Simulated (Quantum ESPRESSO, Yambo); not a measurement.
# Quasiparticle gap of WO3 (Pm-3m) in Yambo, part 3 of 3

How does a plane-wave GW calculation on WO3 (Pm-3m) run from the first input to the gap?

Quantum ESPRESSO 7.5 and Yambo 5.3.0; PBEsol and many-body steps on it, plane waves. Known limits of the many-body steps: not at the basis limit; coarse k mesh.

So far. Step 3 (Bands along the symmetry lines): The gap is 0.403 eV, as in the run before at this level. Step 4 (Empty states on the mesh, 4×4×4 mesh, 166 bands): On this mesh the gap is 0.403 eV.

### Step 6. Screening and self-energy, 4×4×4 mesh, 166 bands, screening to 115.6 eV

Now the one-shot GW correction: screening in the RPA, then the self-energy of the levels asked for.

This step: G0W0 on PBEsol with spin-orbit coupling, plane waves, norm-conserving pseudopotentials.

gw4.in reads:

```
HF_and_locXC
gw0
dyson
ppa
em1d
rim_cut
RandQpts= 1000000
RandGvec= 1 RL
EXXRLvcs= 72 Ry
VXCRLvcs= 288 Ry
Chimod= "HARTREE"
% BndsRnXp
 1 | 166 |
%
NGsBlkXp= 8.5 Ry
% LongDrXp
 1 | 1 | 1 |
%
% GbndRnge
 1 | 166 |
%
DysSolver= "n"
ExtendOut
PPAPntXp= 27.21138 eV
% QPkrange
 10 | 10 | 29 | 36 |
 1 | 1 | 29 | 36 |
%
```

Started as:

```console
$ OMP_NUM_THREADS=1 mpirun -n 4 yambo -F gw4.in -J gw4 -C gw4 > gw4.log
```

Log:

```text
 Yambo, version 5.3.0

 [02] CORE Variables Setup
 =========================

  [... cell, symmetries and grids as in the set-up ...]

  [02.05] Energies & Occupations
  ==============================

  [X] === General ===
  [X] Electronic Temperature                        :  0.000000  0.000000 [eV K]
  [X] Bosonic    Temperature                        :  0.000000  0.000000 [eV K]
  [X] Finite Temperature mode                       : no
  [X] El. density                                   :  0.58033E+24 [cm-3]
  [X] Fermi Level                                   :  5.937106 [eV]

  [X] === Gaps and Widths ===
  [X] Conduction Band Min                           :  0.403187 [eV]
  [X] Valence Band Max                              :  0.000000 [eV]
  [X] Filled Bands                                  :   32
  [X] Empty Bands                                   :   33  166
  [X] Direct Gap                                    :  1.395195 [eV]
  [X] Direct Gap localized at k                     :  1
  [X] Indirect Gap                                  :  0.403187 [eV]
  [X] Indirect Gap between kpts                     :  10   1
  [X] Last valence band width                       :  1.040518 [eV]
  [X] 1st conduction band width                     :  4.938744 [eV]

 [03] Transferred momenta grid and indexing
 ==========================================

 IBZ Q-points                                      :  10
 BZ  Q-points                                      :   64

 K/Q-points units:
 rlu = crystal or reduced units; cc = cartesian coordinates; iku = interal k-units

 Q [ 1]         [rlu]:  0.000000  0.000000  0.000000
 Q [ 2]         [rlu]:  0.000000  0.000000  0.250000
 Q [ 3]         [rlu]:  0.000000  0.000000 -0.500000
 Q [ 4]         [rlu]:  0.000000  0.250000  0.250000
 Q [ 5]         [rlu]:  0.000000  0.250000 -0.500000
 Q [ 6]         [rlu]:  0.000000 -0.500000 -0.500000
 Q [ 7]         [rlu]:  0.250000  0.250000  0.250000
 Q [ 8]         [rlu]:  0.250000  0.250000 -0.500000
 Q [ 9]         [rlu]:  0.250000 -0.500000 -0.500000
 Q [10]         [rlu]: -0.500000 -0.500000 -0.500000

 [04] Coloumb potential Random Integration (RIM)
 ===============================================

  [04.01] RIM initialization
  ==========================

  * Diagonal components only detected *

  8 x (sBL volume)        :  0.083325 [a.u.]
  sBZ random points       :  1000000
  Points outside the sBZ  :   7992674
  RL volume               :  0.666602 [a.u.]
  Integrated volume       :  0.667213 [a.u.]

  [04.02] RIM integrals
  =====================

  Gamma point sphere radius             :  0.079228 [a.u.]
  Points outside the sphere             :   799758
  [Int_sBZ(q=0) 1/q^2]*(Vol_sBZ)^(-1/3) =:  7.677921
                                 should be <:  7.795600

  Summary of Coulomb integrals for non-metallic bands |Q|[au] RIM/Bare

  Q [1] 0.100000E-4 0.984904 * Q [2] 0.218388 1.050352
  Q [4] 0.308847 1.048056 * Q [7] 0.378259 1.034451
  Q [3] 0.436776 1.019613 * Q [5] 0.488331 1.017752
  Q [8] 0.534939 1.015471 * Q [6] 0.617695 1.012155
  Q [9] 0.655164 1.010963 * Q [10] 0.756518 1.008585

 [05] Dipoles
 ============

  [05.01] Setup: observables and procedures
  =========================================

  [WARNING] [x,Vnl] slows the Dipoles computation. To neglect it rename the ns.kb_pp file

 [06] Dynamic Dielectric Matrix (PPA)
 ====================================

 [WR./gw4//ndb.pp]---------------------------------------------------------------
  Brillouin Zone Q/K grids (IBZ/BZ)                :   10   64   10   64
  RL vectors                                       :   4945 [WF]
  Coulomb cutoff potential                         : none
  Electronic Temperature                           :  0.000000 [K]
  Bosonic    Temperature                           :  0.000000 [K]
  PPA    diel. fun.  energies                      : Perdew, Burke & Ernzerhof SOL(X)+Perdew, Burke & Ernzerhof SOL(C)
  wavefunctions                                    : Perdew, Burke & Ernzerhof SOL(X)+Perdew, Burke & Ernzerhof SOL(C)
  Global Gauge                                     : length
  X matrix size                                    :  171
  X band range                                     :    1  166
  X e/h energy range                               : -1.000000 -1.000000 [eV]
  X Time ordering                                  : R
  X Hxc Kernel                                     : HARTREE
  X Drude frequency                                :  0.000000  0.000000
  X poles                                          :  100.0000 [o/o]
  RL vectors in the sum                            :   4945
  [r,Vnl] included                                 : yes
  Field direction                                  :  0.577350E-5  0.577350E-5  0.577350E-5
  BZ energy Double Grid                            : no
  BZ energy DbGd points                            : 0
  BZ Q point size factor                           : -1.000000
  X Optical Averaged directions                    : none

 [07] Local Exchange-Correlation + Non-Local Fock
 ================================================

 [VXC] Plane waves :  30839
 [EXS] Plane waves :   3911

 QP @ state[ 1 ] K range:  1  1
 QP @ state[ 1 ] b range:   29   36
 QP @ state[ 2 ] K range:  10  10
 QP @ state[ 2 ] b range:   29   36

 [xc] Functional : Perdew, Burke & Ernzerhof SOL(X)+Perdew, Burke & Ernzerhof SOL(C)
 [xc] LIBXC used to calculate xc functional
  PP Number of Atomic Species                      :  2
  NLCC RL compoments                               :  30839
  PP Number of Atomic Species                      :  2
  NLCC RL compoments                               :  30839

 [xc] E_xc :  -17.86066 [Ha]
      E_xc :  -35.72132 [Ry]

  Local XC kind (lXC) : Perdew, Burke & Ernzerhof SOL(X)+Perdew, Burke & Ernzerhof SOL(C)
  Non-Local XC kind (nlXC) : Hartree-Fock

  Corrections @ K [1] :  [eV]
 <29|nlXC|29> = -25.21267  0.16077E-16 <29|lXC|29> = -20.49444 -0.165112E-8
 <30|nlXC|30> = -25.21270  0.70941E-18 <30|lXC|30> = -20.49444  0.132944E-8
 <31|nlXC|31> = -25.21269  0.51465E-17 <31|lXC|31> = -20.49444 -0.62266E-09
 <32|nlXC|32> = -25.21267  0.28111E-18 <32|lXC|32> = -20.49443  0.99096E-09
 <33|nlXC|33> = -11.64637 -0.28100E-17 <33|lXC|33> = -16.53862  0.867228E-8
 <34|nlXC|34> = -11.64635 -0.18995E-17 <34|lXC|34> = -16.53862 -0.150855E-7
 <35|nlXC|35> = -11.64634  0.27664E-17 <35|lXC|35> = -16.53863 -0.332711E-8
 <36|nlXC|36> = -11.64635 -0.39657E-19 <36|lXC|36> = -16.53862  0.74294E-09

  Corrections @ K [10] :  [eV]
 <29|nlXC|29> = -25.28990 -0.84670E-17 <29|lXC|29> = -20.34093  0.93061E-09
 <30|nlXC|30> = -25.28994  0.18410E-17 <30|lXC|30> = -20.34106 -0.60237E-09
 <31|nlXC|31> = -25.28995  0.52398E-17 <31|lXC|31> = -20.34105  0.102875E-8
 <32|nlXC|32> = -25.28993  0.22466E-17 <32|lXC|32> = -20.34103 -0.130152E-8
 <33|nlXC|33> = -12.50734 -0.73373E-18 <33|lXC|33> = -19.34587 -0.13002E-09
 <34|nlXC|34> = -12.50732  0.69676E-18 <34|lXC|34> = -19.34587 -0.101090E-8
 <35|nlXC|35> = -12.50733 -0.15128E-18 <35|lXC|35> = -19.34587 -0.478586E-8
 <36|nlXC|36> = -12.50730 -0.68551E-19 <36|lXC|36> = -19.34586 -0.413716E-8

  [07.01] Hartree-Fock occupations report
  =======================================

  [Hartree-Fock] === General ===
  [Hartree-Fock] Electronic Temperature             :  0.000000  0.000000 [eV K]
  [Hartree-Fock] Bosonic    Temperature             :  0.000000  0.000000 [eV K]
  [Hartree-Fock] Finite Temperature mode            : no
  [Hartree-Fock] El. density                        :  0.58033E+24 [cm-3]
  [Hartree-Fock] Fermi Level                        :  5.937106 [eV]

  [Hartree-Fock] === Gaps and Widths ===
  [Hartree-Fock] Conduction Band Min                :  0.590819 [eV]
  [Hartree-Fock] Valence Band Max                   : -0.012105 [eV]
  [Hartree-Fock] Filled Bands                       :   32
  [Hartree-Fock] Empty Bands                        :   33  166
  [Hartree-Fock] Direct Gap                         :  1.631337 [eV]
  [Hartree-Fock] Direct Gap localized at k          :  2
  [Hartree-Fock] Indirect Gap                       :  0.602924 [eV]
  [Hartree-Fock] Indirect Gap between kpts          :   9   2
  [Hartree-Fock] Last valence band width            :  5.698138 [eV]
  [Hartree-Fock] 1st conduction band width          :  11.58964 [eV]

 [08] Dyson equation: Newton solver
 ==================================

  [08.01] G0W0 (W PPA)
  ====================

  [  GW  ] Bands range     :    1  166
  [GW/PPA] G damping       :  0.100000 [eV]

  QP @ state[ 1 ] K range:  1  1
  QP @ state[ 1 ] b range:   29   36
  QP @ state[ 2 ] K range:  10  10
  QP @ state[ 2 ] b range:   29   36

   Sc/G bands                                       :    1  166
   Sc/G damping                                     :  0.100000 ev
   Sc bands terminator                              : no
   Sx RL components                                 :   3911

   QP @ state[ 1 ] K range                          :  1  1
   QP @ state[ 1 ] b range                          :   29   36
   QP @ state[ 2 ] K range                          :  10  10
   QP @ state[ 2 ] b range                          :   29   36
   GF energies kind                                 : Perdew, Burke & Ernzerhof SOL(X)+Perdew, Burke & Ernzerhof SOL(C)
   GF WF`s kind                                     : Perdew, Burke & Ernzerhof SOL(X)+Perdew, Burke & Ernzerhof SOL(C)
   Xs energies kind                                 : Perdew, Burke & Ernzerhof SOL(X)+Perdew, Burke & Ernzerhof SOL(C)
   Xs WF`s kind                                     : Perdew, Burke & Ernzerhof SOL(X)+Perdew, Burke & Ernzerhof SOL(C)

 [11] Game Over & Game summary
```

Numbers from this step:

- G0W0 gap on the points computed: 1.259 eV
- starting gap on the mesh: 0.4032 eV
- k of the valence top: -0.5, -0.5, -0.5
- k of the conduction bottom: 0, 0, 0
- least direct G0W0 gap on the computed points: 2.338 eV
- Z at the valence top: 0.7486
- Z at the conduction bottom: 0.8058

The gap on the mesh goes from 0.40 eV to 1.26 eV, a correction of +0.86 eV.

Limits: finite bands, cutoff and mesh; coarse k mesh. v1 is the top filled band, c1 the lowest empty one. The levels before and after the correction (eV, zero at the valence-band top of each column):

```csv
,conduction bottom,valence top
Kohn-Sham,0.40,0.00
G0W0,1.26,0.00
```

```csv
,level,energy (eV)
Kohn-Sham,Γ v3-v1,-0.992
Kohn-Sham,Γ c1-c3,0.403
Kohn-Sham,(-0.5 -0.5 -0.5) v3-v1,0.000
Kohn-Sham,(-0.5 -0.5 -0.5) c1-c3,5.342
G0W0,Γ v3-v1,-1.080
G0W0,Γ c1-c3,1.259
G0W0,(-0.5 -0.5 -0.5) v3-v1,0.000
G0W0,(-0.5 -0.5 -0.5) c1-c3,6.545
```

### Step 7. Where the time went

Times are wall times on the hardware named with each run, good to a factor of about two.

| step | time | memory (GiB) |
| --- | --- | --- |
| ground state | 39 s | 0.55 |
| bands along the symmetry lines | 25 s | 0.37 |
| empty states on the mesh | 49 s | 0.67 |

### Step 8. What came out

```
PBEsol gap           : 0.40 eV, indirect
G0W0 gap on the mesh : 1.26 eV
GW settings          : 4×4×4 mesh, 166 bands, screening to 115.6 eV, Godby-Needs plasmon pole
known limits         : not at the basis limit; coarse k mesh
```

**Reading.** G0W0 moves the gap on the mesh from 0.40 eV to 1.26 eV (+0.86 eV), with Z of 0.75 and 0.81 at the edges. Only 2 of the mesh's irreducible points were corrected, so a valley elsewhere could overtake. The dearest step here is «screening and self-energy». Bands and cutoff are finite, so the gap is not at the basis limit. The miss can reach some tenths of an eV and take either sign; the mesh is an error of its own. In the G0W0 run levels were corrected at 2 k points alone, so a gap called «on the mesh» is the least over those, and an edge elsewhere would be missed. The 4×4×4 mesh is coarse for this cell, which bears on the long-range parts of exchange and screening.

[Paths, hosts, dates, memory and timing lines, banners, echoed tables and standing remarks are left out of the program output.]

[Logs are printed without paths, hosts, clocks, repeated set-up lines and the standing remarks that a program may print on its own settings, such as how far it seeks lower states.]

[Runs of the session that timed out or met a known fault of the program may be left out.]

[Hosts, paths, dates, database ids (printed as entryN), source tags and the programs' standing remarks are cut or masked in the printed files.]
